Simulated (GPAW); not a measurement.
# Bands by layer and vacuum level of monolayer ZrHCl, part 4 of 6

Wanted: the bands by layer, the work function or ionisation potential, and valence spectra of monolayer ZrHCl.

GPAW 26.7.0; DFT, LDA, PAW datasets of GPAW, plane waves, scalar-relativistic.

So far, work function, upper face (eV): step 3 (relaxing the atoms) 4.03.

### 4. Layer-resolved bands, DOS and potential (continued)

From the Fermi level. The planar mean, electrostatic potential by z:

z (Å), planar mean, electrostatic potential (eV) and a bar from the least value:
```
      0.0        4.0 ##############################
      0.5        4.0 ##############################
      1.0        4.0 ##############################
      1.5        4.0 ##############################
      2.0        4.0 ##############################
      2.5        4.0 ##############################
      3.0        4.0 ##############################
      3.5        4.0 ##############################
      4.0        4.0 ##############################
      4.5        4.0 ##############################
      5.0        4.0 ##############################
      5.5        4.0 ##############################
      6.0        3.8 ##############################
      6.5        3.0 #############################
      7.0       -1.6 #######################
      7.5      -16.2 ###
      8.0       -9.6 ############
      8.5       -5.8 #################
      9.0      -16.2 ####
      9.5      -18.9 
     10.0       -7.7 ###############
     10.5       -0.9 ########################
     11.0       -0.8 ########################
     11.5       -7.5 ###############
     12.0      -18.7 
     12.5      -16.5 ###
     13.0       -6.0 #################
     13.5       -9.3 #############
     14.0      -16.5 ###
     14.5       -1.9 ######################
     15.0        2.9 #############################
     15.5        3.8 ##############################
     16.0        4.0 ##############################
     16.5        4.0 ##############################
     17.0        4.0 ##############################
     17.5        4.0 ##############################
     18.0        4.0 ##############################
     18.5        4.0 ##############################
     19.0        4.0 ##############################
     19.5        4.0 ##############################
     20.0        4.0 ##############################
     20.5        4.0 ##############################
     21.0        4.0 ##############################
```

The DOS has structure finer than the step of the table below, so its rows give means over 1 eV, whole bins alone (the curve runs from -19.1 to 1.95 eV). Peaks (eV: height): -17.1: 8.39, -6.8: 5.73, -6.3: 5.95, -5.2: 9.57, -1.8: 4.06, -0.8: 4.05, 0.6: 3.56.

Table of DOS by E, zero at the Fermi level; means over each step:

```csv
E (eV),DOS (states/eV/cell)
-18,0.626
-17,3.37
-16,0
-15,0
-14,0
-13,0
-12,0
-11,0
-10,0
-9,0.0673
-8,1.32
-7,3.97
-6,4.01
-5,6.08
-4,0.545
-3,0
-2,1.33
-1,2.08
0,1.71
1,2.40
```

Electrostatic potential energy averaged over the atom's compensation charge by atom:

```csv
atom,electrostatic potential energy averaged over the atom's compensation charge (eV)
Cl1,-191
Zr2,-98
H3,-44
H4,-44
Zr5,-98
Cl6,-191
```

States with weight above 0.08 nearest the zero at K of the zone, within the window kept, -8.0 to 2.4 eV (levels that the program groups as degenerate share a row):

```csv
E (eV),"weight, total","weight, top","weight, middle"
-6.84,1.00,0.49,0.03
-6.79,1.00,0.49,0.01
-6.74,2.00,0.70,0.61
-6.14,2.00,0.90,0.21
-5.23,2.00,0.59,0.81
-1.89,1.00,0.16,0.68
0.22,1.00,0.40,0.20
0.67,1.00,0.38,0.24
2.16,2.00,0.73,0.54
2.32,1.00,0.34,0.32
```

States with weight above 0.08 nearest the zero at Γ of the zone, within the window kept, -8.0 to 2.4 eV (levels that the program groups as degenerate share a row):

```csv
E (eV),"weight, total","weight, top","weight, middle"
-7.37,1.00,0.39,0.21
-5.50,1.00,0.36,0.27
-4.63,2.00,0.98,0.04
-4.60,2.00,0.98,0.03
-4.04,1.00,0.29,0.42
-0.89,1.00,0.36,0.28
0.11,2.00,0.62,0.76
0.49,2.00,0.72,0.57
2.15,2.00,0.66,0.67
2.30,1.00,0.32,0.36
```

States with weight above 0.08 nearest the zero at M of the zone, within the window kept, -8.0 to 2.4 eV (levels that the program groups as degenerate share a row):

```csv
E (eV),"weight, total","weight, top","weight, middle"
-6.48,1.00,0.39,0.22
-6.44,1.00,0.36,0.28
-5.36,1.00,0.23,0.54
-5.21,1.00,0.32,0.37
-5.20,1.00,0.49,0.03
-5.16,1.00,0.49,0.02
-1.74,1.00,0.26,0.49
-0.94,1.00,0.38,0.24
1.03,1.00,0.19,0.61
2.29,1.00,0.37,0.27
```

The largest force component on a free atom is 0.019 eV/Å, so the atoms are at rest for these settings too.

### 5. Core holes

System of this step: ZrHCl. The cell holds 24 atoms: 8 Cl, 8 Zr and 8 H. Its edges and angles: a = 6.718 Å, b = 6.718 Å, c = 21.514 Å, α = 90.0°, β = 90.0°, γ = 120.0°. It derives from ZrHCl. How the cell was made: sheets cut from a layered crystal; 1 sheet. Regions: L1, 4 atoms (4 Cl); L2, 4 atoms (4 Zr); L3, 4 atoms (4 H); mid, 4 atoms (4 H); rest, 8 atoms (4 Zr and 4 Cl). Vacuum lies along c.

One site of each element is chosen, so the run gives levels and no shifts between sites. Each chosen atom gets a core hole in a self-consistent pass of its own, in a cell repeated 2×2×1 to part the hole from its images.

run.py reads:

```python
import json
import numpy as np
from ase import Atoms
from ase.parallel import paropen
from gpaw import GPAW, PW, FermiDirac, Mixer, MixerDif, setup_paths

setup_paths.insert(0, '.')
atoms = Atoms(['Cl', 'Cl', 'Cl', 'Cl', 'Zr', 'Zr', 'Zr', 'Zr', 'H', 'H', 'H', 'H', 'H', 'H', 'H', 'H', 'Zr', 'Zr', 'Zr', 'Zr', 'Cl', 'Cl', 'Cl', 'Cl'],
              cell=[[6.718378, 0.0, 0.0], [-3.359188, 5.818286, 0.0], [0.0, 0.0, 21.514014]],
              scaled_positions=[[0.333333, 0.166667, 0.645818], [0.333333, 0.666667, 0.645818], [0.833333, 0.166667, 0.645818], [0.833333, 0.666667, 0.645818], [0.166667, 0.333333, 0.567115], [0.166667, 0.833333, 0.567115], [0.666667, 0.333333, 0.567115], [0.666667, 0.833333, 0.567115], [0.333333, 0.166667, 0.52627], [0.333333, 0.666667, 0.52627], [0.833333, 0.166667, 0.52627], [0.833333, 0.666667, 0.52627], [0.166667, 0.333333, 0.47373], [0.166667, 0.833333, 0.47373], [0.666667, 0.333333, 0.47373], [0.666667, 0.833333, 0.47373], [0.333333, 0.166667, 0.432885], [0.333333, 0.666667, 0.432885], [0.833333, 0.166667, 0.432885], [0.833333, 0.666667, 0.432885], [0.166667, 0.333333, 0.354182], [0.166667, 0.833333, 0.354182], [0.666667, 0.333333, 0.354182], [0.666667, 0.833333, 0.354182]],
              pbc=(True, True, True))
params = dict(mode=PW(500),
              xc='LDA',
              kpts={'size': (6, 6, 1), 'gamma': True},
              occupations=FermiDirac(0.05),
              nbands=-8,
              maxiter=200,
              txt='gs.txt',
              mixer=Mixer(0.05, 8, 80))
atoms.calc = calc = GPAW(**params)
atoms.get_potential_energy()
ef = calc.get_fermi_level()
nk, ns = len(calc.get_ibz_k_points()), calc.get_number_of_spins()
out = dict(free=atoms.get_potential_energy(force_consistent=True), ef=ef, nel=calc.get_number_of_electrons(), cell=atoms.cell[:], frac=atoms.get_scaled_positions(wrap=False),
           eig=[[calc.get_eigenvalues(k, s) for k in range(nk)] for s in range(ns)], forces=atoms.get_forces(apply_constraint=False))
out['v'] = calc.get_electrostatic_potential().mean(axis=(0, 1))
out['site_potential'] = calc.get_atomic_electrostatic_potentials()
e0 = out['free'] + calc.get_reference_energy()
out['levels'] = {}
for i in [0, 4]:
    hole = atoms.copy()
    hole.calc = GPAW(**{**params, 'charge': -1, 'txt': f'hole{i}.txt', 'setups': {**params.get('setups', {}), i: 'hole' + params.get('setups', {}).get(atoms[i].symbol, '')}})
    out['levels'][i] = hole.get_potential_energy(force_consistent=True) + hole.calc.get_reference_energy() - e0
    with paropen('out.json', 'w') as f:
        json.dump(out, f, default=lambda a: a.tolist())
```

Started as:

```console
> gpaw-setup -f LDA Cl > setup.log
> gpaw-setup -f LDA Zr > setup.log
> gpaw-setup -f LDA H > setup.log
> gpaw-setup -f LDA --core-hole=3d,1.0 --name=hole Zr > setup.log
> gpaw-setup -f LDA --core-hole=2p,1.0 --name=hole Cl > setup.log
> OMP_NUM_THREADS=1 mpirun -n 4 gpaw python run.py > run.log
```

Numbers of over 12 decimals in the logs are rounded to 6 here.

Output:

```text
__  _  _
 | _ |_)|_||  |
 |__||  | ||/\| - 26.7.0

units:  Angstrom and eV
cores:  4
OpenMP: True

Versions:

Paths:

Git-hashes:

OMP_NUM_THREADS: 1

Environment variables:
  GPAW_CPUPY:          False
  GPAW_DEBUG:          False
  GPAW_MPI_BACKEND:    cgpaw
  GPAW_MPI_OPTIONS:    None
  GPAW_NO_C_EXTENSION: False
  GPAW_NO_GPU_MPI:     False
  GPAW_TRACE:          False
  GPAW_USE_GPUS:       False

Input parameters:
  mode=PW(ecut=500.0),
  kpts=MonkhorstPack(size=(6, 6, 1), gamma=True),
  maxiter=200,
  mixer=Pulay(name='pulay', nmaxold=8, beta=0.05, weight=80, sigma=0.015, g_ss=None),
  nbands=-8,
  occupations=Occupations(name='fermi-dirac', width=0.05, fixmagmom=False),
  xc=XC(name='LDA')

Diagonalizing LCAO Hamiltonian
Converting LCAO to pw mode

             Cl      Cl

          Zr   Cl Zr   Cl

          H Zr    H Zr

            HZrH    HZrH

          Cl   Zr Cl   Zr

            Cl      Cl

Atoms  # Å, Bohr magnetons
|    | symbol |         x |        y |         z |    initial magnetic moments |
|----|--------|-----------|----------|-----------|-----------------------------|
|  0 |     Cl |  1.679591 | 0.969716 | 13.894137 | ( 0.0000,  0.0000,  0.0000) |
|  1 |     Cl | -0.000003 | 3.878859 | 13.894137 | ( 0.0000,  0.0000,  0.0000) |
|  2 |     Cl |  5.038780 | 0.969716 | 13.894137 | ( 0.0000,  0.0000,  0.0000) |
|  3 |     Cl |  3.359186 | 3.878859 | 13.894137 | ( 0.0000,  0.0000,  0.0000) |
|  4 |     Zr |  0.000004 | 1.939427 | 12.200920 | ( 0.0000,  0.0000,  0.0000) |
|  5 |     Zr | -1.679590 | 4.848570 | 12.200920 | ( 0.0000,  0.0000,  0.0000) |
|  6 |     Zr |  3.359193 | 1.939427 | 12.200920 | ( 0.0000,  0.0000,  0.0000) |
|  7 |     Zr |  1.679599 | 4.848570 | 12.200920 | ( 0.0000,  0.0000,  0.0000) |
|  8 |      H |  1.679591 | 0.969716 | 11.322180 | ( 0.0000,  0.0000,  0.0000) |
|  9 |      H | -0.000003 | 3.878859 | 11.322180 | ( 0.0000,  0.0000,  0.0000) |
| 10 |      H |  5.038780 | 0.969716 | 11.322180 | ( 0.0000,  0.0000,  0.0000) |
| 11 |      H |  3.359186 | 3.878859 | 11.322180 | ( 0.0000,  0.0000,  0.0000) |
| 12 |      H |  0.000004 | 1.939427 | 10.191834 | ( 0.0000,  0.0000,  0.0000) |
| 13 |      H | -1.679590 | 4.848570 | 10.191834 | ( 0.0000,  0.0000,  0.0000) |
| 14 |      H |  3.359193 | 1.939427 | 10.191834 | ( 0.0000,  0.0000,  0.0000) |
| 15 |      H |  1.679599 | 4.848570 | 10.191834 | ( 0.0000,  0.0000,  0.0000) |
| 16 |     Zr |  1.679591 | 0.969716 |  9.313094 | ( 0.0000,  0.0000,  0.0000) |
| 17 |     Zr | -0.000003 | 3.878859 |  9.313094 | ( 0.0000,  0.0000,  0.0000) |
| 18 |     Zr |  5.038780 | 0.969716 |  9.313094 | ( 0.0000,  0.0000,  0.0000) |
| 19 |     Zr |  3.359186 | 3.878859 |  9.313094 | ( 0.0000,  0.0000,  0.0000) |
| 20 |     Cl |  0.000004 | 1.939427 |  7.619877 | ( 0.0000,  0.0000,  0.0000) |
| 21 |     Cl | -1.679590 | 4.848570 |  7.619877 | ( 0.0000,  0.0000,  0.0000) |
| 22 |     Cl |  3.359193 | 1.939427 |  7.619877 | ( 0.0000,  0.0000,  0.0000) |
| 23 |     Cl |  1.679599 | 4.848570 |  7.619877 | ( 0.0000,  0.0000,  0.0000) |

Unit cell  # Å
| periodic |         x |        y |         z |   lengths |     angles |
|----------|-----------|----------|-----------|-----------|------------|
|      yes |  6.718378 | 0.000000 |  0.000000 |  6.718378 |  90.000000 |
|      yes | -3.359188 | 5.818286 |  0.000000 |  6.718377 |  90.000000 |
|      yes |  0.000000 | 0.000000 | 21.514014 | 21.514014 | 119.999993 |

Number of symmetries: 2
Symmetry operations  # r_c * U_cc + t_c -> r_c
|   | kind |            matrix            |
|---|------|------------------------------|
| 0 |  E   |  1, 0, 0,  0, 1, 0,  0, 0, 1 |
| 1 |  i   | -1, 0, 0,  0,-1, 0,  0, 0,-1 |

BZ-sampling:
  Number of BZ points: 36
  Number of IBZ points: 20

  Monkhorst-Pack size: [6, 6, 1]
  Monkhorst-Pack shift: [0.083333, 0.083333, 0.0]

K-points  # in reciprocal-cell coordinates
|     |                                coordinates |     weight |
|-----|--------------------------------------------|------------|
|   0 | (  0.00000000,   0.00000000,   0.00000000) | 0.02777778 |
|   1 | (  0.00000000,   0.16666667,   0.00000000) | 0.05555556 |
|   2 | (  0.00000000,   0.33333333,   0.00000000) | 0.05555556 |
|   3 | (  0.00000000,   0.50000000,   0.00000000) | 0.02777778 |
|   4 | (  0.16666667,  -0.33333333,   0.00000000) | 0.05555556 |
|   5 | (  0.16666667,  -0.16666667,   0.00000000) | 0.05555556 |
|   6 | (  0.16666667,   0.00000000,   0.00000000) | 0.05555556 |
|   7 | (  0.16666667,   0.16666667,   0.00000000) | 0.05555556 |
|   8 | (  0.16666667,   0.33333333,   0.00000000) | 0.05555556 |
|   9 | (  0.16666667,   0.50000000,   0.00000000) | 0.05555556 |
| ... |                                            |            |
|  19 | (  0.50000000,   0.50000000,   0.00000000) | 0.02777778 |

Plane wave coefficients: 21377
Cutoff: 500.0 eV

Spin-components: 1 (collinear spins)
Bands:           88
Projectors:      112
Spin-degeneracy: 2
Datatype:        complex128

  Storage: CPU
  Wave functions: 601_356_800 bytes (150_339_200 per core)
  Projectors: 321_179_200 bytes (80_294_800 per core)

Parallelization:
  kpt:    4
  domain: 1
  band:   1

Density:
  Valence electrons: 160.0
  Components: 1
  Grid points: [ 35  35 112]
  Charge: 0.0  # |e|

Potential:
  Grid points: [ 35  35 112]

species:
  Cl:
    name:    Chlorine
    Z:       17.0
    valence: 7
    core:    10
    charge:  0.0  # [|e|]
    compensation charges:
      type: gauss
      rc: 0.25  # [Å]
      lmax: 2
    cutoffs:
      filter: 1.40  # [Å]
      core: 1.49  # [Å]
    projectors
    | kind |    occ | energy [eV] | rcut [Å] |
    |------|--------|-------------|----------|
    |   3s |  2.000 |     -20.688 |    0.794 |
    |   3p |  5.000 |      -8.701 |    0.794 |
    |    s |        |       6.523 |    0.794 |
    |    p |        |      18.511 |    0.794 |
    |    d |        |       0.000 |    0.794 |

    Using partial waves for Cl as LCAO basis

  Zr:
    name:    Zirconium
    Z:       40.0
    valence: 12
    core:    28
    charge:  0.0  # [|e|]
    compensation charges:
      type: gauss
      rc: 0.40  # [Å]
      lmax: 2
    cutoffs:
      filter: 2.39  # [Å]
      core: 1.59  # [Å]
    projectors
    | kind |    occ | energy [eV] | rcut [Å] |
    |------|--------|-------------|----------|
    |   4s |  2.000 |     -54.491 |    1.323 |
    |   5s |  2.000 |      -4.587 |    1.323 |
    |   4p |  6.000 |     -32.510 |    1.334 |
    |   5p |  0.000 |      -1.548 |    1.334 |
    |   4d |  2.000 |      -3.736 |    1.244 |
    |    d |        |      23.475 |    1.244 |

    Using partial waves for Zr as LCAO basis

  H:
    name:    Hydrogen
    Z:       1.0
    valence: 1
    core:    0
    charge:  0.0  # [|e|]
    compensation charges:
      type: gauss
      rc: 0.15  # [Å]
      lmax: 2
    cutoffs:
      filter: 0.85  # [Å]
      core: 0.53  # [Å]
    projectors
    | kind |    occ | energy [eV] | rcut [Å] |
    |------|--------|-------------|----------|
    |   1s |  1.000 |      -6.353 |    0.476 |
    |    s |        |      20.858 |    0.476 |
    |    p |        |       0.000 |    0.476 |

    Using partial waves for H as LCAO basis

Reference energy: -882542.570431  # eV

eigensolver:
  PPCG
  Converge bands: occupied
  niter=2

density mixing:
  Pulay-Mixer
  Linear mixing parameters: 0.05
  Old densities: 8
  Fourier metric: weight=80, sigma=0.015

occupation numbers:
  Fermi-Dirac:
    width: 0.0500  # eV

poisson solver:
  ecut: 4000.0  # eV

xc functional:
  name: None

Initialization done in: 11.873 s

convergence criteria:
- Maximum [total energy] change in last 3 cyles: 0.0005 eV / valence electron
- Maximum integral of absolute [dens]ity change: 0.0001 electrons / valence electron
- Maximum integral of absolute [eigenst]ate change: 4e-08 eV^2 / valence electron
maximum number of iterations: 200

SCF iterations
|iter     |     time |      energy | eigst |  dens |
|---------|----------|-------------|-------|-------|
|iter:   1|       0s | -145.022552 | +0.68 |       |
|iter:   2|      26s | -143.689358 | -0.40 | -1.19 |
|iter:   3|      50s | -140.303980 | +0.24 | -1.23 |
|iter:   4|      74s | -140.120684 | -0.72 | -1.42 |
|iter:   5|      98s | -139.884079 | -1.67 | -1.43 |
|iter:   6|     122s | -139.757631 | -0.07 | -1.46 |
|iter:   7|     145s | -139.117822 | -1.12 | -1.64 |
|iter:   8|     169s | -138.992674 | -1.06 | -1.81 |
|iter:   9|     193s | -138.989442 | -1.86 | -2.04 |
|iter:  10|     216s | -139.164870 | -1.30 | -2.18 |
|iter:  11|     240s | -139.129642 | -2.59 | -2.05 |
|iter:  12|     264s | -138.982916 | -1.49 | -2.09 |
|iter:  13|     288s | -138.980066 | -2.40 | -2.63 |
|iter:  14|     312s | -138.984331c| -2.38 | -2.98 |
|iter:  15|     336s | -138.981839c| -3.16 | -2.89 |
|iter:  16|     359s | -138.982459c| -3.25 | -3.18 |
|iter:  17|     382s | -138.981762c| -3.25 | -3.12 |
|iter:  18|     406s | -138.981501c| -4.31 | -3.33 |
|iter:  19|     429s | -138.981514c| -5.14 | -3.79 |
|iter:  20|     452s | -138.981533c| -5.63 | -3.85 |
|iter:  21|     475s | -138.981525c| -4.99 | -3.88 |
|iter:  22|     499s | -138.981508c| -5.39 | -3.98 |
|iter:  23|     522s | -138.981511c| -5.73 | -4.19c|
|iter:  24|     546s | -138.981507c| -5.81 | -4.27c|
|iter:  25|     569s | -138.981508c| -6.91 | -4.52c|
|iter:  26|     588s | -138.981508c| -7.50c| -4.57c|

Converged in 26 steps
SCF loop duration: 614.052 s (23.617 s/step)
Energy contributions relative to reference atoms: (reference = -882542.570431)

Energy contributions:
  Kinetic:          77.371077
  Coulomb:         -87.807565
  Zero:              2.682172
  External:          0.000000
  Xc:             -131.196803
  Entropy:          -0.060777
  Spinorbit:         0.000000
  ----------------------------
  Free energy:    -139.011897
  Extrapolated:   -138.981508

dipole moment: (0.000019, 0.000033, 0.000121)  # |e|*Ang

Fermi level: 1.110
Eigenvalues  # (at kpt = [0.000, 0.000, 0.000])
| band index |      eig [eV] | occ [0-2] |
|------------|---------------|-----------|
|          0 |       -48.342 |     2.000 |
|        ... |               |           |
|         71 |        -2.928 |     2.000 |
|         72 |        -0.630 |     2.000 |
|         73 |        -0.630 |     2.000 |
|         74 |        -0.630 |     2.000 |
|         75 |         0.174 |     2.000 |
|         76 |         0.174 |     2.000 |
|         77 |         0.174 |     2.000 |
|         78 |         0.217 |     2.000 |
|         79 |         1.217 |     0.212 |
|         80 |         1.217 |     0.212 |
|         81 |         1.605 |     0.000 |
|         82 |         1.605 |     0.000 |
|         83 |         2.144 |     0.000 |
|         84 |         2.144 |     0.000 |
|         85 |         2.144 |     0.000 |
|         86 |         3.258 |     0.000 |
|         87 |         3.258 |     0.000 |

No gap
No difference between direct/indirect transitions

Forces  # eV/Ang
|        x |        y |        z |
|----------|----------|----------|
|  0.00007 | -0.00026 | -0.00762 |  # Cl   0
| -0.00019 |  0.00012 | -0.00774 |  # Cl   1
| -0.00000 |  0.00000 | -0.00738 |  # Cl   2
|  0.00025 |  0.00007 | -0.00765 |  # Cl   3
| -0.00008 |  0.00022 | -0.00706 |  # Zr   4
|  0.00019 | -0.00007 | -0.00695 |  # Zr   5
|  0.00004 | -0.00005 | -0.00714 |  # Zr   6
| -0.00025 | -0.00002 | -0.00704 |  # Zr   7
|  0.00005 | -0.00003 | -0.01841 |  # H    8
| -0.00002 |  0.00001 | -0.01841 |  # H    9
| -0.00003 |  0.00001 | -0.01847 |  # H   10
|  0.00005 | -0.00003 | -0.01840 |  # H   11
| -0.00005 |  0.00003 |  0.01840 |  # H   12
|  0.00003 | -0.00001 |  0.01847 |  # H   13
|  0.00002 | -0.00001 |  0.01841 |  # H   14
| -0.00005 |  0.00003 |  0.01841 |  # H   15
|  0.00025 |  0.00002 |  0.00704 |  # Zr  16
| -0.00004 |  0.00005 |  0.00714 |  # Zr  17
| -0.00019 |  0.00007 |  0.00695 |  # Zr  18
|  0.00008 | -0.00022 |  0.00706 |  # Zr  19
| -0.00025 | -0.00007 |  0.00765 |  # Cl  20
|  0.00000 | -0.00000 |  0.00738 |  # Cl  21
|  0.00019 | -0.00012 |  0.00774 |  # Cl  22
| -0.00007 |  0.00026 |  0.00762 |  # Cl  23

Force computation time: 4.695  # s

timing:  # [seconds]
  Total:  2537.632  # ━━━━━━━━━━━━━━━━━━━━━━━━━━━━━━━━━━━━━━━━━━━━━━━━━━━━━━━
  Init:     11.408  #
  SCF:     614.052  # ━━━━━━━━━━━━━╸
  Forces:    4.695  #

Max RSS: 1538.039  # MiB
```

It took 42 min on 4 MPI ranks of Arm Neoverse V1, shared host.

This step gave:

```yaml
free_energy: -139.0119 eV
```

Levels are total-energy differences with one electron taken from the core. The electron goes to the Fermi level, so the difference is a binding energy from E_F. The hole's nearest image is 6.7 Å away, and the holes carry no spin, so absolute levels are rough.

```csv
atom,region,shell,level (eV),shift (eV),j lines (eV),doubts
Cl1,layer 1,2p,201.24,-,-,-
Zr5,layer 2,3d,179.31,-,-,-
```

Levels of p, d and f shells are means over their two j lines, weighted by degeneracy; the splitting comes from the atom's own solve. 

(Continued in part 5 of 6.)

[Logs are printed without paths, hosts, clocks, repeated set-up lines and the standing remarks that a program may print on its own settings, such as how far it seeks lower states.]

[Hosts, paths, dates, database ids (printed as entryN), source tags and the programs' standing remarks are cut or masked in the printed files.]

[Maps of the electrostatic potential energy from the unnamed code leave out the sawtooth potential of an applied field or a dipole correction, so their vacuum need not be flat; work functions include it.]
